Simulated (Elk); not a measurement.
# Li3OBr (Pm-3m): optical spectra by all-electron TDDFT kernels and BSE

Aim: the absorption spectrum of Li3OBr (Pm-3m) from independent particles, RPA, two TDDFT kernels and the Bethe-Salpeter equation.

Main program and level: Elk 11.2.3 (patched build); PBEsol with a scissors shift, linear response and BSE, all-electron APW+lo.

## Step 1: The starting structure

Symmetry: Pm-3m, No. 221, cubic system. The conventional cell has a = 3.949 Å, b = 3.949 Å, c = 3.949 Å, α = 90.00°, β = 90.00°, γ = 90.00°. Li has 2 O at 1.97 Å and 8 Li at 2.79 Å and 4 Br at 2.79 Å nearest. Br has 12 Li at 2.79 Å nearest. O has 6 Li at 1.97 Å nearest. Farther neighbours and most contacts between anions are not listed.

The cell and positions are those that the Materials Project relaxed with its own functionals (PBE, PBE+U or r2SCAN), kept fixed.

## Step 2: Ground state

The input, elk.in:

```
tasks
  0

xctype
  22

rgkmax
  8.5

gmaxvr
  18.0

lmaxapw
  10

lmaxo
  8

nxlo
  2

lorbcnd
  .true.

autolinengy
  .true.

tshift
  .false.

ngridk
  6 6 6

swidth
  0.0005

maxscl
  80

sppath
  './'

avec
  7.4618538339 0.0000000000 0.0000000000
  0.0000000000 7.4618538339 0.0000000000
  0.0000000000 0.0000000000 7.4618538339

atoms
  3
  'Li.in'
  3
  0.5000000000 0.0000000000 0.0000000000
  0.0000000000 0.0000000000 0.5000000000
  0.0000000000 0.5000000000 0.0000000000
  'Br.in'
  1
  0.5000000000 0.5000000000 0.5000000000
  'O.in'
  1
  0.0000000000 0.0000000000 0.0000000000
```

Run with:

```console
OMP_NUM_THREADS=4 elk > log
```

Numbers of over 12 decimals in the logs are rounded to 6 here.

Output:

```text
┌─────────────────────────┐
│ Elk code version 11.2.3 │
└─────────────────────────┘

All units are atomic (Hartree, Bohr, etc.)

┌─────────────────────────────────────────────────┐
│ Ground-state run starting from atomic densities │
└─────────────────────────────────────────────────┘

Lattice vectors :
   7.461853834       0.000000000       0.000000000
   0.000000000       7.461853834       0.000000000
   0.000000000       0.000000000       7.461853834

Reciprocal lattice vectors :
  0.8420407913       0.000000000       0.000000000
   0.000000000      0.8420407913       0.000000000
   0.000000000       0.000000000      0.8420407913

Unit cell volume      :    415.4705194
Brillouin zone volume :   0.5970344510

Muffin-tin inner radius fraction :   0.1000000000E-01

Nuclei treated as point charges

Species : 1 (Li)
 parameters loaded from : Li.in
 name : lithium
 nuclear charge    :   -3.000000000
 electronic charge :    3.000000000
 atomic mass :    12652.66898
 muffin-tin radius :    1.800000000
 number of radial points in muffin-tin :    593
 inner part over the whole radius :   0.9806707936E-02
 number on inner part of muffin-tin    :    401
 approximate nuclear radius :   0.4000070961E-04
 number of mesh points to nuclear radius :    148
 atomic positions (lattice), magnetic fields (Cartesian) :
  1 :   0.50000000  0.00000000  0.00000000    0.00000000  0.00000000  0.00000000
  2 :   0.00000000  0.00000000  0.50000000    0.00000000  0.00000000  0.00000000
  3 :   0.00000000  0.50000000  0.00000000    0.00000000  0.00000000  0.00000000

Species : 2 (Br)
 parameters loaded from : Br.in
 name : bromine
 nuclear charge    :   -35.00000000
 electronic charge :    35.00000000
 atomic mass :    145656.0816
 muffin-tin radius :    2.400000000
 number of radial points in muffin-tin :    993
 inner part over the whole radius :   0.9934012010E-02
 number on inner part of muffin-tin    :    703
 approximate nuclear radius :   0.7858070945E-04
 number of mesh points to nuclear radius :    344
 atomic positions (lattice), magnetic fields (Cartesian) :
  1 :   0.50000000  0.50000000  0.50000000    0.00000000  0.00000000  0.00000000

Species : 3 (O)
 parameters loaded from : O.in
 name : oxygen
 nuclear charge    :   -8.000000000
 electronic charge :    8.000000000
 atomic mass :    29165.12205
 muffin-tin radius :    1.800000000
 number of radial points in muffin-tin :    593
 inner part over the whole radius :   0.9958443124E-02
 number on inner part of muffin-tin    :    408
 approximate nuclear radius :   0.5115538663E-04
 number of mesh points to nuclear radius :    173
 atomic positions (lattice), magnetic fields (Cartesian) :
  1 :   0.00000000  0.00000000  0.00000000    0.00000000  0.00000000  0.00000000

Total number of atoms per unit cell :    5
Total muffin-tin volume :    155.6219337
[...]
Madelung                    :     -3269.9095435990
 xc potential                :     -139.51430062927
 exchange                    :     -102.16750244024
 correlation                 :     -2.574854
 electron entropic           :    -0.10226742091482E-11
 total energy                :     -2702.7397306319

Difference between fixed linearisation and Fermi energies (dlefe) :  -0.1277366199

Density of states at Fermi energy :   0.1999628002E-06
 (states/Hartree/unit cell)

Estimated indirect band gap :   0.1765664022
 from k-point 10 to k-point 1
Estimated direct band gap   :   0.1852163410
 at k-point 10

Charges :
 core                        :    20.00000000
 valence                     :    32.00000000
 interstitial                :    3.912513517
 muffin-tins (core leakage)
  species : 1 (Li)
   atom 1                    :    2.145583093     (   0.000000000    )
   atom 2                    :    2.145583093     (   0.000000000    )
   atom 3                    :    2.145583093     (   0.000000000    )
  species : 2 (Br)
   atom 1                    :    33.23087131     (  0.2387591606E-04)
  species : 3 (O)
   atom 1                    :    8.419865891     ( -0.2724459338E-06)
 total in muffin-tins        :    48.08748648
 total calculated charge     :    51.99993959
 total charge                :    52.00000000
 error                       :   0.6040912510E-04

[... loops left out ...]

┌──────────────────┐
│ Loop number : 18 │
└──────────────────┘

Energies :
 Fermi                       :     0.98588738253650E-01
 sum of occupied eigenvalues :     -1560.1821585617
 electron kinetic            :      2767.8760477222
 core electron kinetic       :      2491.6454118622
 Coulomb                     :     -5366.0214710052
 Coulomb potential           :     -4191.2057125431
 nuclear-nuclear             :     -307.91454161205
 electron-nuclear            :     -5929.3907327174
 Hartree                     :      871.28380332422
 Madelung                    :     -3270.4186147337
 xc potential                :     -136.85249374085
 exchange                    :     -101.84901579830
 correlation                 :     -2.575133
 electron entropic           :    -0.10566952259455E-11
 total energy                :     -2702.5695724716

Difference between fixed linearisation and Fermi energies (dlefe) :  -0.8183513920E-01

Density of states at Fermi energy :   0.1999600172E-06
 (states/Hartree/unit cell)

Estimated indirect band gap :   0.1585582146
 from k-point 10 to k-point 10
Estimated direct band gap   :   0.1585582146
 at k-point 10

Charges :
 core                        :    20.00000000
 valence                     :    32.00000000
 interstitial                :    4.190260825
 muffin-tins (core leakage)
  species : 1 (Li)
   atom 1                    :    2.185329201     (   0.000000000    )
   atom 2                    :    2.185329201     (   0.000000000    )
   atom 3                    :    2.185329201     (   0.000000000    )
  species : 2 (Br)
   atom 1                    :    33.56518322     (  0.2334295391E-04)
  species : 3 (O)
   atom 1                    :    7.688568354     ( -0.2720808610E-06)
 total in muffin-tins        :    47.80973918
 total calculated charge     :    51.99994967
 total charge                :    52.00000000
 error                       :   0.5033103980E-04

┌──────────────────────────────┐
│ Self-consistent loop stopped │
└──────────────────────────────┘

Wrote STATE.OUT
```

Wall time 63 s (4 threads of Arm Neoverse V1, shared host); peak memory 0.37 GiB.

Gap 4.31 eV, least direct gap 4.31 eV on this mesh.

## Step 3: TB09 potential

The TB09 potential is fitted to give wider gaps than a GGA at the cost of a density functional; the difference of the two least direct gaps sets the scissors shift.

Changes to elk.in since step 2:

```diff
@@ -4,3 +4,3 @@
 xctype
-  22
+  100 208 12
 
@@ -18,9 +18,3 @@
 
-nxlo
-  2
-
 lorbcnd
-  .true.
-
-autolinengy
   .true.
@@ -37,3 +31,12 @@
 maxscl
-  80
+  35
+
+mixtype
+  3
+
+epspot
+  1.e-5
+
+epsengy
+  1.0
```

Run with:

```console
OMP_NUM_THREADS=4 elk > log
```

Output:

```text
┌─────────────────────────┐
│ Elk code version 11.2.3 │
└─────────────────────────┘

All units are atomic (Hartree, Bohr, etc.)

┌─────────────────────────────────────────────────┐
│ Ground-state run starting from atomic densities │
└─────────────────────────────────────────────────┘

Lattice vectors :
   7.461853834       0.000000000       0.000000000
   0.000000000       7.461853834       0.000000000
   0.000000000       0.000000000       7.461853834

Reciprocal lattice vectors :
  0.8420407913       0.000000000       0.000000000
[...]
atom 3                    :    2.147129770     (   0.000000000    )
  species : 2 (Br)
   atom 1                    :    33.75358601     (  0.2100931430E-04)
  species : 3 (O)
   atom 1                    :    7.899898655     ( -0.2741342615E-06)
 total in muffin-tins        :    48.09487397
 total calculated charge     :    51.99994984
 total charge                :    52.00000000
 error                       :   0.5016212317E-04

Tran-Blaha '09 constant c :    1.348070991

┌──────────────────────────────┐
│ Self-consistent loop stopped │
└──────────────────────────────┘

Wrote STATE.OUT
[key lines of the parts left out:]
total energy                :     -2597.4670380296
```

Elapsed: 2.6 min, on 4 threads; peak memory 0.35 GiB.

Gap 6.30 eV, least direct gap 6.30 eV on this mesh. The potential's own target was not met, but the gap had settled. The shift taken is 1.981 eV.

## Step 4: Shifted mesh for spectra

Spectra converge faster on a mesh shifted off the symmetry points, so the states are solved again there.

Changes to elk.in since step 3:

```diff
@@ -4,3 +4,3 @@
 xctype
-  100 208 12
+  22
 
@@ -18,3 +18,9 @@
 
+nxlo
+  2
+
 lorbcnd
+  .true.
+
+autolinengy
   .true.
@@ -25,3 +31,3 @@
 ngridk
-  6 6 6
+  4 4 4
 
@@ -31,12 +37,9 @@
 maxscl
-  35
+  80
 
-mixtype
-  3
+vkloff
+  0.05 0.15 0.25
 
-epspot
-  1.e-5
-
-epsengy
-  1.0
+nempty
+  10
```

Run with:

```console
OMP_NUM_THREADS=4 elk > log
```

Output:

```text
┌─────────────────────────┐
│ Elk code version 11.2.3 │
└─────────────────────────┘

All units are atomic (Hartree, Bohr, etc.)

┌─────────────────────────────────────────────────┐
│ Ground-state run starting from atomic densities │
└─────────────────────────────────────────────────┘

Lattice vectors :
   7.461853834       0.000000000       0.000000000
   0.000000000       7.461853834       0.000000000
   0.000000000       0.000000000       7.461853834

Reciprocal lattice vectors :
  0.8420407913       0.000000000       0.000000000
[...]
atom 2                    :    2.185308773     (   0.000000000    )
   atom 3                    :    2.185308773     (   0.000000000    )
  species : 2 (Br)
   atom 1                    :    33.56555314     (  0.2334395463E-04)
  species : 3 (O)
   atom 1                    :    7.688506904     ( -0.2720810208E-06)
 total in muffin-tins        :    47.80998636
 total calculated charge     :    51.99995315
 total charge                :    52.00000000
 error                       :   0.4684911494E-04

┌──────────────────────────────┐
│ Self-consistent loop stopped │
└──────────────────────────────┘

Wrote STATE.OUT
[key lines of the parts left out:]
total energy                :     -2702.5695223641
```

Elapsed: 2.8 min, on 4 threads; peak memory 0.48 GiB; 11 min of CPU time.

Gap 4.41 eV, least direct gap 4.41 eV on this mesh.

## Step 5: Independent particles

The simplest spectrum: a sum over transitions, no local fields.

Changes to elk.in since step 4:

```diff
@@ -1,3 +1,4 @@
 tasks
-  0
+  120
+  121
 
@@ -33,8 +34,2 @@
 
-swidth
-  0.0005
-
-maxscl
-  80
-
 vkloff
@@ -44,2 +39,20 @@
   10
+
+swidth
+  0.00551
+
+scissor
+  0.07279
+
+gmaxrf
+  2.5
+
+wplot
+  305 100 0
+  0.0 0.5621
+
+optcomp
+  1 1
+  2 2
+  3 3
```

Run with:

```console
OMP_NUM_THREADS=4 elk > log
```

Output:

```text
┌─────────────────────────────────┐
│ Elk code version 11.2.3 started │
└─────────────────────────────────┘

Info(readinput): the functional depends on the density's gradient
 muffin-tin radial points multiplied by    2.00000
 (not where nrmtscf is given)

┌────────────────────┐
│ Current task : 120 │
└────────────────────┘

Info(genpmat): 1 of 64 k-points
Info(genpmat): 2 of 64 k-points
[... further progress lines ...]

Info(writepmat):
 momentum matrix elements written to file PMAT.OUT

┌────────────────────┐
│ Current task : 121 │
└────────────────────┘
Info(dielectric): 1 of 64 k-points
Info(dielectric): 2 of 64 k-points
[... further progress lines ...]

Info(dielectric):
 dielectric tensor written to EPSILON_ij.OUT
 optical conductivity written to SIGMA_ij.OUT
 for components
  i = 1, j = 1
  i = 2, j = 2
  i = 3, j = 3

┌──────────────────┐
│ Elk code stopped │
└──────────────────┘
```

Elapsed: 5.3 s, on 4 threads; peak memory 0.25 GiB.

ε(0) = 3.37, tallest peak 7.10 at 8.88 eV.

## Step 6: RPA with local fields

Local fields come in through the Hartree kernel.

Changes to elk.in since step 5:

```diff
@@ -1,4 +1,3 @@
 tasks
-  120
-  121
+  320
 
@@ -47,3 +46,3 @@
 gmaxrf
-  2.5
+  1.5
 
@@ -57,2 +56,5 @@
   3 3
+
+fxctype
+  1
```

Run with:

```console
OMP_NUM_THREADS=4 elk > log
```

Output:

```text
┌─────────────────────────────────┐
│ Elk code version 11.2.3 started │
└─────────────────────────────────┘

Info(readinput): the functional depends on the density's gradient
 muffin-tin radial points multiplied by    2.00000
 (not where nrmtscf is given)

┌────────────────────┐
│ Current task : 320 │
└────────────────────┘
Info(tddftlr): 1 of 64 k-points
Info(tddftlr): 3 of 64 k-points
[... further progress lines ...]

Info(tddftlr):
 Dielectric tensor written to EPSILON_TDDFT_ij.OUT
 Inverse written to EPSINV_TDDFT_ij.OUT
 Macroscopic part written to EPSM_TDDFT_ij.OUT
 for components
  i = 1, j = 1
  i = 2, j = 2
  i = 3, j = 3

 Faraday angle parameters Δδ and Δβ written to FARADAY.OUT
 MOKE Kerr angle written to KERR_TDDFT.OUT
 Magnetic linear dichroism (MLD) spectrum written to MLD.OUT

 Note that the q-vector is zero and therefore the head of the
 tensor is a 3 × 3 matrix and the wings are 3 × ngrf matrices

┌──────────────────┐
│ Elk code stopped │
└──────────────────┘
```

Elapsed: 33 s, on 4 threads; peak memory 0.29 GiB.

ε(0) = 3.05, tallest peak 5.97 at 8.88 eV.

## Step 7: Bootstrap kernel

The bootstrap kernel is long-ranged and tied to the screening, and can bind an exciton.

Changes to elk.in since step 6:

```diff
@@ -58,3 +58,3 @@
 fxctype
-  1
+  210
```

Run with:

```console
OMP_NUM_THREADS=4 elk > log
```

Output:

```text
┌─────────────────────────────────┐
│ Elk code version 11.2.3 started │
└─────────────────────────────────┘

Info(readinput): the functional depends on the density's gradient
 muffin-tin radial points multiplied by    2.00000
 (not where nrmtscf is given)

┌────────────────────┐
│ Current task : 320 │
└────────────────────┘
Info(tddftlr): 1 of 64 k-points
Info(tddftlr): 2 of 64 k-points
[... further progress lines ...]
Info(tddftlr): done 10 bootstrap iterations
 head of matrix v⁻¹⸍² f_xc v⁻¹⸍² :   0.2320265677
  multiplied by -4π gives α :   -2.915731842

Info(tddftlr):
 Dielectric tensor written to EPSILON_TDDFT_ij.OUT
 Inverse written to EPSINV_TDDFT_ij.OUT
 Macroscopic part written to EPSM_TDDFT_ij.OUT
 for components
  i = 1, j = 1
  i = 2, j = 2
  i = 3, j = 3

 Faraday angle parameters Δδ and Δβ written to FARADAY.OUT
 MOKE Kerr angle written to KERR_TDDFT.OUT
 Magnetic linear dichroism (MLD) spectrum written to MLD.OUT

 Note that the q-vector is zero and therefore the head of the
 tensor is a 3 × 3 matrix and the wings are 3 × ngrf matrices

┌──────────────────┐
│ Elk code stopped │
└──────────────────┘
```

Elapsed: 33 s, on 4 threads; peak memory 0.29 GiB.

ε(0) = 3.60, tallest peak 9.01 at 7.97 eV.

## Step 8: Adiabatic LDA kernel

A local kernel lacks the 1/q² term that binds excitons in a solid.

Changes to elk.in since step 7:

```diff
@@ -58,3 +58,3 @@
 fxctype
-  210
+  3
```

Run with:

```console
OMP_NUM_THREADS=4 elk > log
```

Output:

```text
┌─────────────────────────────────┐
│ Elk code version 11.2.3 started │
└─────────────────────────────────┘

Info(readinput): the functional depends on the density's gradient
 muffin-tin radial points multiplied by    2.00000
 (not where nrmtscf is given)

┌────────────────────┐
│ Current task : 320 │
└────────────────────┘
Info(tddftlr): 1 of 64 k-points
Info(tddftlr): 2 of 64 k-points
[... further progress lines ...]

Info(tddftlr):
 Dielectric tensor written to EPSILON_TDDFT_ij.OUT
 Inverse written to EPSINV_TDDFT_ij.OUT
 Macroscopic part written to EPSM_TDDFT_ij.OUT
 for components
  i = 1, j = 1
  i = 2, j = 2
  i = 3, j = 3

 Faraday angle parameters Δδ and Δβ written to FARADAY.OUT
 MOKE Kerr angle written to KERR_TDDFT.OUT
 Magnetic linear dichroism (MLD) spectrum written to MLD.OUT

 Note that the q-vector is zero and therefore the head of the
 tensor is a 3 × 3 matrix and the wings are 3 × ngrf matrices

┌──────────────────┐
│ Elk code stopped │
└──────────────────┘
```

The job ended after 36 s (4 threads; peak memory 0.29 GiB).

ε(0) = 3.14, tallest peak 6.26 at 8.88 eV.

## Step 9: Inverse dielectric matrix

The static inverse dielectric matrix screens the electron-hole attraction in the next steps.

Changes to elk.in since step 8:

```diff
@@ -1,3 +1,3 @@
 tasks
-  320
+  180
 
@@ -46,3 +46,3 @@
 gmaxrf
-  1.5
+  2.5
 
@@ -56,5 +56,2 @@
   3 3
-
-fxctype
-  3
```

Run with:

```console
OMP_NUM_THREADS=4 elk > log
```

Output:

```text
┌─────────────────────────────────┐
│ Elk code version 11.2.3 started │
└─────────────────────────────────┘

Info(readinput): the functional depends on the density's gradient
 muffin-tin radial points multiplied by    2.00000
 (not where nrmtscf is given)

┌────────────────────┐
│ Current task : 180 │
└────────────────────┘

Info(epsinv): 1 of 10 q-points
Info(epsinv): 2 of 10 q-points
[... further progress lines ...]

Info(writeepsinv):
 inverse RPA dielectric function, ϵ⁻¹(G,G',q,w), written to EPSINV.OUT

┌──────────────────┐
│ Elk code stopped │
└──────────────────┘
```

Wall time 10 min (4 threads); peak memory 0.29 GiB.

## Step 10: BSE

Light makes an electron and a hole together. The Bethe-Salpeter equation adds their screened attraction and their exchange, in a window of bands around the gap.

Changes to elk.in since step 9:

```diff
@@ -1,3 +1,5 @@
 tasks
-  180
+  185
+  186
+  187
 
@@ -57,2 +59,8 @@
 
+nvbse
+  4
+
+ncbse
+  4
+
 sppath
```

Run with:

```console
OMP_NUM_THREADS=4 elk > log
```

Output:

```text
┌─────────────────────────────────┐
│ Elk code version 11.2.3 started │
└─────────────────────────────────┘

Info(readinput): the functional depends on the density's gradient
 muffin-tin radial points multiplied by    2.00000
 (not where nrmtscf is given)

┌────────────────────┐
│ Current task : 185 │
└────────────────────┘

Info(writehmlbse): setting up BSE Hamiltonian matrix
Info(hmlxbse): 1 of 64 k-points
Info(hmlxbse): 2 of 64 k-points
[... further progress lines ...]

Info(writehmlbse): BSE Hamiltonian matrix written to HMLBSE.OUT

┌────────────────────┐
│ Current task : 186 │
└────────────────────┘
Info(writeevbse): diagonalising the BSE Hamiltonian matrix

Info(writeevbse):
 BSE eigenvectors and eigenvalues written to EVBSE.OUT
 BSE eigenvalues written to EIGVAL_BSE.OUT

┌────────────────────┐
│ Current task : 187 │
└────────────────────┘

Info(dielectric_bse):
 dielectric tensor written to EPSILON_BSE_ij.OUT
 for components
  i = 1, j = 1
  i = 2, j = 2
  i = 3, j = 3

┌──────────────────┐
│ Elk code stopped │
└──────────────────┘
```

Wall time 3 min (4 threads); peak memory 0.32 GiB; 13 min of CPU time.

ε(0) = 2.91, tallest peak 8.37 at 6.17 eV; lowest state 5.597 eV.

The ε₂, BSE has structure finer than the step of the table below, so its rows give means over 0.5 eV, whole bins alone (the curve runs from 0 to 15.2 eV). Peaks (eV: height): 6.17: 8.37, 6.67: 6.52, 7.12: 7.18.

Broadening 0.15 eV; scissors 1.98 eV from TB09; shifted mesh; transition window only; mean of xx, yy and zz. Limits: finite bands, cutoff and mesh; coarse k mesh; exciton not shown settled in the k mesh. ε₂, BSE against photon energy; means over each step:

```tsv
photon energy (eV)	ε₂, BSE
0.5	0.00582
1.0	0.0120
1.5	0.0191
2.0	0.0278
2.5	0.0390
3.0	0.0547
3.5	0.0784
4.0	0.119
4.5	0.200
5.0	0.445
5.5	2.34
6.0	5.58
6.5	5.76
7.0	6.13
7.5	5.87
8.0	3.89
8.5	2.95
9.0	2.07
9.5	1.60
10.0	1.35
10.5	1.40
11.0	1.13
11.5	0.987
12.0	0.717
12.5	0.448
13.0	0.173
13.5	0.0748
14.0	0.0451
14.5	0.0323
```

(Continued in part 2 of 2.)

[Paths, hosts, dates, memory and timing lines, banners, echoed tables and standing remarks are left out of the program output.]

[Logs are printed without paths, hosts, clocks, repeated set-up lines and the standing remarks that a program may print on its own settings, such as how far it seeks lower states.]

[Runs of the session that timed out or met a known fault of the program may be left out.]

[Hosts, paths, dates, database ids (printed as entryN), source tags and the programs' standing remarks are cut or masked in the printed files.]
